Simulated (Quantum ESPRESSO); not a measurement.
# Grüneisen parameters and expansion of ZrO2 (Fm-3m), part 3 of 8

Which modes of ZrO2 drive its thermal expansion?

Quantum ESPRESSO 7.5; DFT LDA, scalar-relativistic, plane waves, PseudoDojo norm-conserving pseudopotentials.

So far. Step 2 (A first coarse run): The start is under -7.0 GPa at this level and looks like an insulator or semiconductor on this mesh. Step 3 (Finding the static equilibrium): After the last step pw.x solved the final cell once more on a basis chosen for it, which moves the energy without moving the atoms.

The database entry behind the starting cell differs from later determinations by our own check (about 0.5 % short), so it need not match the best structure at ambient conditions.

## (4) Ground state at this cell

A tight ground state at this cell gives the energy of this member; its pressure is the stress at this cutoff, which can carry an offset from the finite basis.

scf.in

```
&CONTROL
  calculation = 'scf'
  prefix      = 'x'
  outdir      = './tmp'
  pseudo_dir  = './pseudo'
  tprnfor     = .true.
  tstress     = .true.
/
&SYSTEM
  ibrav       = 0
  nat         = 3
  ntyp        = 2
  ecutwfc     = 84.0
  occupations = 'fixed'
  nbnd        = 14
/
&ELECTRONS
  conv_thr         = 1.0d-12
  mixing_beta      = 0.7
  electron_maxstep = 100
/
ATOMIC_SPECIES
 Zr     91.2240  Zr.upf
 O      15.9990  O.upf
CELL_PARAMETERS angstrom
     0.000000000    2.512082931    2.512082931
     2.512082931    0.000000000    2.512082931
     2.512082931    2.512082931    0.000000000
ATOMIC_POSITIONS crystal
 Zr     0.000000000   0.000000000   0.000000000
 O      0.250000000   0.250000000   0.250000000
 O      0.750000000   0.750000000   0.750000000
K_POINTS automatic
 8 8 8 0 0 0
```

On the command line:

```sh
$ OMP_NUM_THREADS=1 mpirun -n 8 pw.x -nk 8 -in scf.in > scf.out
```

The log of the run:

```text
[banner, memory and clock lines left out]
Program PWSCF v.7.5

     Message from routine setup:
     using ibrav=0 with symmetry is DISCOURAGED, use correct ibrav instead

     G-vector sticks info

     bravais-lattice index     =            0
     lattice parameter (alat)  =       6.7135  a.u.
     unit-cell volume          =     213.9580 (a.u.)^3
     number of atoms/cell      =            3
     number of atomic types    =            2
     number of electrons       =        24.00
     number of Kohn-Sham states=           14
     kinetic-energy cutoff     =      84.0000  Ry
     charge density cutoff     =     336.0000  Ry
     scf convergence threshold =      1.0E-12
     mixing beta               =       0.7000
     number of iterations used =            8  plain     mixing
     Exchange-correlation= SLA  PW   NOGX NOGC
                           (   1   4   0   0   0   0   0)

     celldm(1)=   6.713482  celldm(2)=   0.000000  celldm(3)=   0.000000
     celldm(4)=   0.000000  celldm(5)=   0.000000  celldm(6)=   0.000000

     crystal axes: (cart. coord. in units of alat)
               a(1) = (   0.000000   0.707107   0.707107 )
               a(2) = (   0.707107   0.000000   0.707107 )
               a(3) = (   0.707107   0.707107   0.000000 )

     reciprocal axes: (cart. coord. in units 2 pi/alat)
               b(1) = ( -0.707107  0.707107  0.707107 )
               b(2) = (  0.707107 -0.707107  0.707107 )
               b(3) = (  0.707107  0.707107 -0.707107 )

     PseudoPot. # 1 for Zr read from file:
     ./pseudo/Zr.upf
     Pseudo is Norm-conserving + core correction, Zval = 12.0
     Using radial grid of 1584 points,  6 beta functions with:
                l(1) =   0
                l(2) =   0
                l(3) =   1
                l(4) =   1
                l(5) =   2
                l(6) =   2

     PseudoPot. # 2 for O  read from file:
     ./pseudo/O.upf
     Pseudo is Norm-conserving + core correction, Zval =  6.0
     Using radial grid of  926 points,  5 beta functions with:
                l(1) =   0
                l(2) =   0
                l(3) =   1
                l(4) =   1
                l(5) =   2

     atomic species   valence    mass     pseudopotential
     Zr               12.00    91.22400     Zr( 1.00)
     O                 6.00    15.99900     O ( 1.00)

     48 Sym. Ops., with inversion, found

   Cartesian axes

     site n.     atom                  positions (alat units)
         1        Zr     tau(   1) = (   0.0000000   0.0000000   0.0000000  )
         2        O      tau(   2) = (   0.3535534   0.3535534   0.3535534  )
         3        O      tau(   3) = (   1.0606602   1.0606602   1.0606602  )

     number of k points=    29
                       cart. coord. in units 2pi/alat
        k(    1) = (   0.0000000   0.0000000   0.0000000), wk =   0.0039062
        k(    2) = (   0.0883883   0.0883883  -0.0883883), wk =   0.0312500
        k(    3) = (   0.1767767   0.1767767  -0.1767767), wk =   0.0312500
        k(    4) = (   0.2651650   0.2651650  -0.2651650), wk =   0.0312500
        k(    5) = (  -0.3535534  -0.3535534   0.3535534), wk =   0.0156250
        k(    6) = (   0.1767767   0.0000000   0.0000000), wk =   0.0234375
        k(    7) = (   0.2651650   0.0883883  -0.0883883), wk =   0.0937500
        k(    8) = (   0.3535534   0.1767767  -0.1767767), wk =   0.0937500
        k(    9) = (  -0.2651650  -0.4419417   0.4419417), wk =   0.0937500
        k(   10) = (  -0.1767767  -0.3535534   0.3535534), wk =   0.0937500
        k(   11) = (  -0.0883883  -0.2651650   0.2651650), wk =   0.0937500
        k(   12) = (   0.0000000  -0.1767767   0.1767767), wk =   0.0468750
        k(   13) = (   0.3535534   0.0000000   0.0000000), wk =   0.0234375
        k(   14) = (   0.4419417   0.0883883  -0.0883883), wk =   0.0937500
        k(   15) = (  -0.1767767  -0.5303301   0.5303301), wk =   0.0937500
        k(   16) = (  -0.0883883  -0.4419417   0.4419417), wk =   0.0937500
[...]
k(   22) = (   0.3535534   0.1767767   0.0000000), wk =   0.0937500
        k(   23) = (  -0.2651650  -0.4419417   0.6187184), wk =   0.1875000
        k(   24) = (  -0.1767767  -0.3535534   0.5303301), wk =   0.0937500
        k(   25) = (  -0.1767767  -0.5303301   0.7071068), wk =   0.0937500
        k(   26) = (  -0.0883883  -0.4419417   0.6187184), wk =   0.1875000
        k(   27) = (   0.0000000  -0.3535534   0.5303301), wk =   0.0937500
        k(   28) = (  -0.7071068   0.1767767  -0.0000000), wk =   0.0468750
        k(   29) = (  -0.7071068   0.3535534   0.0000000), wk =   0.0234375

     Dense  grid:    22219 G-vectors     FFT dimensions: (  40,  40,  40)

     Initial potential from superposition of free atoms

     starting charge      23.9980, renormalised to      24.0000
     Starting wfcs are   18 randomized atomic wfcs

     per-process dynamical memory:    19.1 Mb

     Self-consistent Calculation

     iteration #  1     ecut=    84.00 Ry     beta= 0.70
     Davidson diagonalization with overlap
     ethr =  1.00E-02,  avg # of iterations =  2.0

     total energy              =    -167.33346505 Ry
     estimated scf accuracy    <       1.06911563 Ry

     iteration #  2     ecut=    84.00 Ry     beta= 0.70
     Davidson diagonalization with overlap
     ethr =  4.45E-03,  avg # of iterations =  4.2

     total energy              =    -167.42218511 Ry
     estimated scf accuracy    <       2.07477761 Ry

     iteration #  3     ecut=    84.00 Ry     beta= 0.70
     Davidson diagonalization with overlap
     ethr =  4.45E-03,  avg # of iterations =  3.0

     total energy              =    -167.85223048 Ry
     estimated scf accuracy    <       0.00694847 Ry

     iteration #  4     ecut=    84.00 Ry     beta= 0.70
     Davidson diagonalization with overlap
     ethr =  2.90E-05,  avg # of iterations =  5.1

     total energy              =    -167.85726720 Ry
     estimated scf accuracy    <       0.01564961 Ry

     iteration #  5     ecut=    84.00 Ry     beta= 0.70
     Davidson diagonalization with overlap
     ethr =  2.90E-05,  avg # of iterations =  3.6

     total energy              =    -167.86045969 Ry
     estimated scf accuracy    <       0.00006485 Ry

     iteration #  6     ecut=    84.00 Ry     beta= 0.70
     Davidson diagonalization with overlap
     ethr =  2.70E-07,  avg # of iterations =  5.0

     total energy              =    -167.86038362 Ry
     estimated scf accuracy    <       0.00031686 Ry

     iteration #  7     ecut=    84.00 Ry     beta= 0.70
     Davidson diagonalization with overlap
[...]
iteration #  9     ecut=    84.00 Ry     beta= 0.70
     Davidson diagonalization with overlap
     ethr =  2.97E-08,  avg # of iterations =  3.4

     total energy              =    -167.86047480 Ry
     estimated scf accuracy    <       0.00000039 Ry

     iteration # 10     ecut=    84.00 Ry     beta= 0.70
     Davidson diagonalization with overlap
     ethr =  1.61E-09,  avg # of iterations =  2.0

     total energy              =    -167.86047480 Ry
     estimated scf accuracy    <       0.00000009 Ry

     iteration # 11     ecut=    84.00 Ry     beta= 0.70
     Davidson diagonalization with overlap
     ethr =  3.90E-10,  avg # of iterations =  2.8

     total energy              =    -167.86047482 Ry
     estimated scf accuracy    <          1.2E-09 Ry

     iteration # 12     ecut=    84.00 Ry     beta= 0.70
     Davidson diagonalization with overlap
     ethr =  4.94E-12,  avg # of iterations =  4.1

     total energy              =    -167.86047482 Ry
     estimated scf accuracy    <          4.9E-10 Ry

     iteration # 13     ecut=    84.00 Ry     beta= 0.70
     Davidson diagonalization with overlap
     ethr =  2.02E-12,  avg # of iterations =  1.8

     total energy              =    -167.86047482 Ry
     estimated scf accuracy    <          1.3E-10 Ry

     iteration # 14     ecut=    84.00 Ry     beta= 0.70
     Davidson diagonalization with overlap
     ethr =  5.25E-13,  avg # of iterations =  2.6

     total energy              =    -167.86047482 Ry
     estimated scf accuracy    <          2.8E-11 Ry

     iteration # 15     ecut=    84.00 Ry     beta= 0.70
     Davidson diagonalization with overlap
     ethr =  1.17E-13,  avg # of iterations =  3.5

     End of self-consistent calculation

          k = 0.0000 0.0000 0.0000 (  2733 PWs)   bands (ev):

   -35.1970 -13.0856 -13.0856 -13.0856  -5.5626  -2.7256   7.0039   7.0039
     7.0039  11.9502  11.9502  11.9502  15.8639  15.8639

          k = 0.0884 0.0884-0.0884 (  2764 PWs)   bands (ev):

   -35.1884 -13.2221 -13.0982 -13.0982  -5.3132  -2.9080   7.1628   7.1628
     7.4645  11.5774  11.6475  11.6475  16.1832  16.1832

          k = 0.1768 0.1768-0.1768 (  2782 PWs)   bands (ev):

   -35.1676 -13.5258 -13.1284 -13.1284  -4.7900  -3.2164   7.5493   7.5493
     8.5299  10.8325  11.1340  11.1340  16.6373  16.6373

          k = 0.2652 0.2652-0.2652 (  2797 PWs)   bands (ev):

   -35.1467 -13.8005 -13.1583 -13.1583  -4.5276  -3.1943   7.9163   7.9163
     9.5095  10.2104  10.8584  10.8584  16.6792  16.6792

          k =-0.3536-0.3536 0.3536 (  2788 PWs)   bands (ev):

   -35.1380 -13.9074 -13.1706 -13.1706  -4.5313  -3.0523   8.0499   8.0499
     9.8771   9.9656  10.8212  10.8212  16.5708  16.5708

          k = 0.1768 0.0000 0.0000 (  2766 PWs)   bands (ev):

   -35.1855 -13.2374 -13.1173 -13.1173  -5.2226  -2.9745   7.2049   7.2049
     7.6677  10.6813  11.9936  11.9936  16.0501  16.3969

          k = 0.2652 0.0884-0.0884 (  2779 PWs)   bands (ev):

   -35.1688 -13.4621 -13.1529 -13.1520  -4.7572  -3.2657   7.5155   7.5308
     8.5969   9.7640  11.7066  11.7709  16.3944  16.7705

          k = 0.3536 0.1768-0.1768 (  2782 PWs)   bands (ev):

   -35.1479 -13.7183 -13.2097 -13.1819  -4.3679  -3.3707   7.8502   7.9107
     9.3001   9.7156  11.2079  11.3383  16.6195  16.8817

          k =-0.2652-0.4419 0.4419 (  2787 PWs)   bands (ev):

   -35.1351 -13.8594 -13.2600 -13.1896  -4.3472  -3.1804   7.8794   8.2109
     9.3032  10.3558  10.8391  11.1089  16.6758  16.7066

          k =-0.1768-0.3536 0.3536 (  2794 PWs)   bands (ev):

   -35.1380 -13.8225 -13.2721 -13.1709  -4.3382  -3.2378   7.7737   8.2933
     9.5112  10.1978  10.3546  11.4525  16.4751  16.9538

          k =-0.0884-0.2652 0.2652 (  2788 PWs)   bands (ev):

   -35.1549 -13.6283 -13.2345 -13.1365  -4.4665  -3.3715   7.5754   7.9667
     9.3081  10.0318  10.3640  11.8351  16.4409  17.0536

          k = 0.0000-0.1768 0.1768 (  2764 PWs)   bands (ev):

   -35.1757 -13.3800 -13.1605 -13.1062  -4.9560  -3.1427   7.3217   7.4576
     8.1740  10.7858  10.9320  12.0310  16.2783  16.7045

          k = 0.3536 0.0000 0.0000 (  2786 PWs)   bands (ev):

   -35.1578 -13.5669 -13.1931 -13.1931  -4.3940  -3.4975   7.7903   7.7903
     8.5683   9.3585  11.9279  11.9279  16.5428  16.7814

          k = 0.4419 0.0884-0.0884 (  2781 PWs)   bands (ev):

   -35.1410 -13.7323 -13.2666 -13.2273  -3.9622  -3.6771   7.6652   8.2105
     8.3675  10.4471  11.5732  11.5797  16.7826  16.8249

          k =-0.1768-0.5303 0.5303 (  2788 PWs)   bands (ev):

   -35.1283 -13.8025 -13.3964 -13.2351  -3.9746  -3.4266   7.3826   8.6211
     8.6886  10.8812  11.2545  11.3185  16.7302  17.0262

          k =-0.0884-0.4419 0.4419 (  2785 PWs)   bands (ev):

   -35.1270 -13.7453 -13.5022 -13.2120  -3.9625  -3.4048   7.4823   8.7747
     8.9565   9.9911  11.2344  11.6186  16.5080  17.2645

          k = 0.0000-0.3536 0.3536 (  2778 PWs)   bands (ev):

[...]
k = 0.5303-0.0000 0.0000 (  2794 PWs)   bands (ev):

[...]
k =-0.0884-0.6187 0.6187 (  2792 PWs)   bands (ev):

[...]
k = 0.0000-0.5303 0.5303 (  2784 PWs)   bands (ev):

[...]
k =-0.7071 0.0000 0.0000 (  2778 PWs)   bands (ev):

[...]
k = 0.3536 0.1768 0.0000 (  2771 PWs)   bands (ev):

   -35.1520 -13.6188 -13.2633 -13.1683  -4.2923  -3.5085   7.6480   8.0495
[...]
k =-0.2652-0.4419 0.6187 (  2785 PWs)   bands (ev):

   -35.1352 -13.7484 -13.3737 -13.2026  -4.0329  -3.4911   7.6808   8.4070
[...]
k =-0.1768-0.3536 0.5303 (  2774 PWs)   bands (ev):

   -35.1282 -13.7970 -13.4195 -13.2195  -4.0624  -3.3303   7.6882   8.3310
[...]
k =-0.1768-0.5303 0.7071 (  2794 PWs)   bands (ev):

   -35.1283 -13.8082 -13.3643 -13.2595  -3.8308  -3.5789   7.1775   8.4069
     8.8876  10.9203  11.4216  11.4950  16.7153  17.0750

          k =-0.0884-0.4419 0.6187 (  2781 PWs)   bands (ev):

   -35.1213 -13.7630 -13.5169 -13.2724  -3.8059  -3.4517   7.2116   8.2309
     9.4403  10.3475  11.2508  11.9905  16.7940  17.2179

          k = 0.0000-0.3536 0.5303 (  2764 PWs)   bands (ev):

   -35.1242 -13.6793 -13.5862 -13.2449  -3.7313  -3.5787   7.5458   8.1165
     9.4817   9.9377  11.4258  11.7317  16.6610  17.2738

          k =-0.7071 0.1768-0.0000 (  2794 PWs)   bands (ev):

   -35.1185 -13.8776 -13.4055 -13.3012  -3.9543  -3.2599   6.6166   8.7184
     9.4890  10.6540  10.9910  12.4035  16.6033  17.3648

          k =-0.7071 0.3536 0.0000 (  2780 PWs)   bands (ev):

   -35.1184 -13.6500 -13.6500 -13.3039  -3.5961  -3.5961   7.5251   7.6328
    10.0433  10.0433  11.0661  12.2919  17.0211  17.2057

     highest occupied, lowest unoccupied level (ev):    12.5060   15.8639

!    total energy              =    -167.86047482 Ry
     estimated scf accuracy    <          3.1E-13 Ry

     The total energy is the sum of the following terms:
     one-electron contribution =     -20.36447347 Ry
     hartree contribution      =      26.10443539 Ry
     xc contribution           =     -36.70262652 Ry
     ewald contribution        =    -136.89781022 Ry

     convergence has been achieved in  15 iterations

     Forces acting on atoms (cartesian axes, Ry/au):

     atom    1 type  1   force =    -0.00000000   -0.00000000    0.00000000
     atom    2 type  2   force =    -0.00000000    0.00000000   -0.00000000
     atom    3 type  2   force =     0.00000000   -0.00000000    0.00000000

     Total force =     0.000000     Total SCF correction =     0.000000

     Computing stress (Cartesian axis) and pressure

          total   stress  (Ry/bohr**3)                   (kbar)     P=       -0.20
  -0.00000139  -0.00000000  -0.00000000           -0.20       -0.00       -0.00
  -0.00000000  -0.00000139  -0.00000000           -0.00       -0.20       -0.00
  -0.00000000  -0.00000000  -0.00000139           -0.00       -0.00       -0.20

     XML data file, charge density, pseudopotentials, collected wavefunctions
```

Elapsed: 5.2 s, on 8 MPI ranks of Arm Neoverse V1, shared host; 41 s of CPU time.

On a basis chosen for the relaxed cell the pressure is -0.02 GPa, small enough for phonons.

[end of part 3 of 8]

[Logs are printed without paths, hosts, clocks, repeated set-up lines and the standing remarks that a program may print on its own settings, such as how far it seeks lower states.]

[Hosts, paths, dates, database ids (printed as entryN), source tags and the programs' standing remarks are cut or masked in the printed files.]

[A step with changed settings may run another functional than the one named; its input shows which.]

[Of the runs on displaced cells, only some may be shown.]
